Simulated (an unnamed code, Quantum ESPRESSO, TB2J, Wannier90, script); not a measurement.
# TB2J couplings of CoNiPd2 against the force theorem without a model, part 2 of 2

Aim: the exchange couplings of CoNiPd2 from a Wannier model by TB2J, checked against a sum over the plane-wave states themselves.

Quantum ESPRESSO, Wannier90 and TB2J, beside the unnamed code; PBE, plane waves, collinear spins.

So far. Step 2 (Collinear state): The run ends ferromagnetic, in the typed pattern.

In doubt: a PseudoDojo file used here is known to give poor structures and forces (steps 7, 8), which bears on pressures, cells, forces and phonons; couplings from runs with rigid moments are approximate, which bears on exchange couplings and what follows from them.

## 7. Couplings by TB2J, mesh 5×5×5

TB2J builds Green's functions from the two spin models and rotates the on-site exchange splitting of each magnetic atom.

The run is started by

```
> OMP_NUM_THREADS=1 wann2J.py --posfile POSCAR --efermi 18.3390 --kmesh 5 5 5 --elements Co Ni --prefix_up w_up --prefix_down w_dn --emin -9.1 --nz 60 --rcut 8 --np 1 --output_path TB2J_results > tb2j.out
```

Numbers of over 12 decimals in the logs are rounded to 6 here.

Output:

```text
TB2J version 0.9.22
Copyright (C) 2018-2026  TB2J group.
This software is distributed with the 2-Clause BSD License, without any warranty. For more details, see the LICENSE file delivered with this software.
Reading atomic structure from file ./POSCAR.
Reading Wannier90 hamiltonian: spin up.
Reading Wannier90 hamiltonian: spin down.
Starting to calculate exchange.
Using CPU for calculation.
starting to prepare eigenvalues and eigenvectors for 125 k-points...
Finished preparing eigenvalues and eigenvectors.
starting to prepare eigenvalues and eigenvectors for 125 k-points...
Finished preparing eigenvalues and eigenvectors.
A gap is found at -8.520957, set emin to it.
Green's function Calculation started.
All calculation finished. The results are in TB2J_results directory.
```

On 1 MPI rank of Arm Neoverse V1, shared host.

exchange.out, its first lines:

```text
==========================================================================================
Information:
Exchange parameters generated by TB2J 0.9.22
 Input from collinear Wannier90 data.
 Tight binding data from ./.
 Prefix of wannier function files:w_up and w_dn.
Warning: Please check if the noise level of Wannier function Hamiltonian to make sure it is much smaller than the exchange values.

Wannier90 WS interpolation: global ndegen Wigner-Seitz weights (scheme 1).

==========================================================================================
Cell (Angstrom):
3.86187600  0.00000000  0.00000000
0.00000000  3.86187600  0.00000000
0.00000000  0.00000000  3.64336600

==========================================================================================
Atoms:
(Note: charge and magmoms only count the wannier functions.)
Atom number        x             y             z       w_charge  w_magmom
Co1             0.00000000    0.00000000    0.00000000    8.8423    2.0545
Ni1             1.93093800    1.93093800    0.00000000    9.9402    0.8574
Pd1             1.93093800    0.00000000    1.82168300   10.1401    0.3780
Pd2             0.00000000    1.93093800    1.82168300   10.1410    0.3795
Total                                                    39.0637    3.6693

==========================================================================================
Orbitals used in decomposition:
The name of the orbitals for the decomposition:
Co1 : ['orb_1', 'orb_2', 'orb_3', 'orb_4', 'orb_5', 'orb_6', 'orb_7', 'orb_8', 'orb_9']
Ni1 : ['orb_1', 'orb_2', 'orb_3', 'orb_4', 'orb_5', 'orb_6', 'orb_7', 'orb_8', 'orb_9']

==========================================================================================
Exchange:
    i      j          R        J_iso(meV)          vector          distance(A)
----------------------------------------------------------------------------------------
   Co1   Ni1   ( -1,  -1,   0)  7.0638   (-1.931, -1.931,  0.000)  2.731
J_iso:  7.0638
Combined J tensor (meV) [J = Jiso*I + DMI_antisymmetric + Jani_symmetric]:
[[7.064 0.    0.   ]
 [0.    7.064 0.   ]
 [0.    0.    7.064]]
----------------------------------------------------------------------------------------
   Co1   Ni1   ( -1,   0,   0)  7.5055   (-1.931,  1.931,  0.000)  2.731
J_iso:  7.5055
Combined J tensor (meV) [J = Jiso*I + DMI_antisymmetric + Jani_symmetric]:
[[7.505 0.    0.   ]
 [0.    7.505 0.   ]
 [0.    0.    7.505]]
----------------------------------------------------------------------------------------
   Co1   Ni1   (  0,  -1,   0)  7.2747   ( 1.931, -1.931,  0.000)  2.731
J_iso:  7.2747
Combined J tensor (meV) [J = Jiso*I + DMI_antisymmetric + Jani_symmetric]:
[[7.275 0.    0.   ]
 [0.    7.275 0.   ]
 [0.    0.    7.275]]
----------------------------------------------------------------------------------------
   Co1   Ni1   (  0,   0,   0)  7.7638   ( 1.931,  1.931,  0.000)  2.731
J_iso:  7.7638
Combined J tensor (meV) [J = Jiso*I + DMI_antisymmetric + Jani_symmetric]:
```

## 8. Couplings by TB2J, mesh 7×7×7

A finer mesh tests the convergence of the sums.

The run is started by

```
> OMP_NUM_THREADS=1 wann2J.py --posfile POSCAR --efermi 18.3390 --kmesh 7 7 7 --elements Co Ni --prefix_up w_up --prefix_down w_dn --emin -9.1 --nz 60 --rcut 8 --np 1 --output_path TB2J_results > tb2j.out
```

Output:

```text
TB2J version 0.9.22
Copyright (C) 2018-2026  TB2J group.
This software is distributed with the 2-Clause BSD License, without any warranty. For more details, see the LICENSE file delivered with this software.
Reading atomic structure from file ./POSCAR.
Reading Wannier90 hamiltonian: spin up.
Reading Wannier90 hamiltonian: spin down.
Starting to calculate exchange.
Using CPU for calculation.
starting to prepare eigenvalues and eigenvectors for 343 k-points...
Finished preparing eigenvalues and eigenvectors.
starting to prepare eigenvalues and eigenvectors for 343 k-points...
Finished preparing eigenvalues and eigenvectors.
A gap is found at -8.520957, set emin to it.
Green's function Calculation started.
All calculation finished. The results are in TB2J_results directory.
```

From the coarser to the finer mesh the mean of the nearest shell goes from 7.40 to 7.76 meV.

## 9. The force theorem without a model

The same theorem can be summed over the plane-wave states with the whole exchange field, which needs no model and serves as the reference.

input.yaml

```yaml
crystal:
  lattice:
    - [3.861876, 0.0, 0.0]
    - [0.0, 3.861876, 0.0]
    - [0.0, 0.0, 3.643366]
  atoms:
    - { symbol: Co, position: [0.0, 0.0, 0.0], spin: 2.0 }
    - { symbol: Ni, position: [0.5, 0.5, 0.0], spin: 1.0 }
    - { symbol: Pd, position: [0.5, 0.0, 0.5] }
    - { symbol: Pd, position: [0.0, 0.5, 0.5] }
magnetization:
  spin_polarized: true
kpoints:
  mp_grid: { grid: [6, 6, 6] }
scf:
  occupations: { method: fermi_dirac, width: 0.1 }
  max_iter: 120
hamiltonian:
  xc: pbe
output:
  eigenstates:
    nscf_kmesh: { grid: [7, 7, 7] }
    top_band: c106
    exchange_couplings: { magnetic: [{ species: Co }, { species: Ni }], moments: rigid }
```

The run is started by

```
> dft run input.yaml --threads 2 --pin off --max-ram 5120MiB --backend cpu --events-out ev --progress --plain --runs-dir out
```

Output:

```text
Engine: dft, aarch64-unknown-linux-gnu
Pseudopotentials: kind: paw
Pseudopotential: Co, paw, valence charge 17, recommended cutoff 420 eV (normal), Co.paw
Pseudopotential: Ni, paw, valence charge 18, recommended cutoff 420 eV (normal), Ni.paw
Pseudopotential: Pd, paw, valence charge 18, recommended cutoff 420 eV (normal), Pd.paw
Functional definition: PBE
  parameter kappa = 0.804
[...]
k-point 0 ↑: bands = [... 32 lower, 17.4874, 17.5691, 17.7348, 17.7348, 18.0059, 20.2950, 20.2950, 21.5093, ... 5 higher]
  k-point 1 ↑: bands = [... 32 lower, 17.2964, 17.3824, 17.3824, 17.4470, 18.0069, 19.9587, 21.4143, 21.4143, ... 5 higher]
  k-point 2 ↑: bands = [... 32 lower, 16.8212, 16.9562, 17.0835, 17.1999, 17.5669, 18.0089, 23.5168, 23.5168, ... 5 higher]
  k-point 39 ↓: bands = [... 32 lower, 18.3068, 18.5093, 18.5453, 18.5670, 18.5898, 18.6673, 18.6673, 18.7834, ... 5 higher]
[key lines of the parts left out:]
SCF converged after 19 iterations
Magnetization: 3.5216 μB (37.2608 up, 33.7392 down)
Free energy (F): -24911.412000 eV
Fermi energy:    18.156242 eV
```

The job ended after 52 s (2 threads; peak memory 0.61 GiB).

Both sets by shell (meV; means, or a range where the pairs of a shell differ clearly):

```
 pair  distance (Å)  pairs          TB2J  without a model
Co-Ni         2.731      8  7.36 to 8.15             9.17
Co-Co         3.643      2          1.57             1.10
Ni-Ni         3.643      2         0.633            0.482
Co-Co         3.862      4        -0.479            0.139
Ni-Ni         3.862      4       -0.0530           0.0789
Co-Ni         4.553     16          1.58             1.63
Co-Co         5.309      8         -1.50            -1.33
Ni-Ni         5.309      8         0.253            0.256
```

## 10. Summary of results

```json
{
 "J of Co-Ni at 2.731 Å, TB2J (E = −Σ J e·e, ordered pairs)": "7.36 to 8.15 meV",
 "J of Co-Ni at 2.731 Å, without a model": "9.17 meV",
 "r.m.s. difference over the listed pairs": "16 % of the reference"
}
```

**Reading.** For the strongest shell of the reference, Co-Ni at 2.731 Å, TB2J gives 7.36 to 8.15 meV and the sum without a model 9.17 meV; over all listed pairs the two differ by 16 % of the reference (r.m.s.). That is under the 25 % taken as the bar, though single shells miss by more. TB2J takes the on-site part of the exchange splitting and leaves out spin-dependent hoppings, so its couplings hang on the Wannier functions. The reference is free of that choice, but its convergence in the mesh wasn't tested. Potentials (norm-conserving and PAW), meshes and smearings (0.136 and 0.1 eV) differ too, and the largest site moments are 2.12 and 2.07 μB. Pd carries a moment too, and its couplings are in neither set. Both rotate rigid moments at a frozen potential, which can miss size and sign. The typed state was kept; it was not shown to be the lowest, and a real sample may order otherwise.

[Logs and program files are shortened in this print: banners, set-up blocks, solver, clock and traceback lines can be left out without a mark of their own.]

[Logs are printed without paths, hosts, clocks, repeated set-up lines and the standing remarks that a program may print on its own settings, such as how far it seeks lower states.]

[Hosts, paths, dates, database ids (printed as entryN), source tags and the programs' standing remarks are cut or masked in the printed files.]

[Where a cell is said to come from a database of computed structures, the database is the Materials Project.]

[Lattice constants of own cells that a recipe calls measured were typed without a cited source.]

[This study's Quantum ESPRESSO runs used version 7.5.]
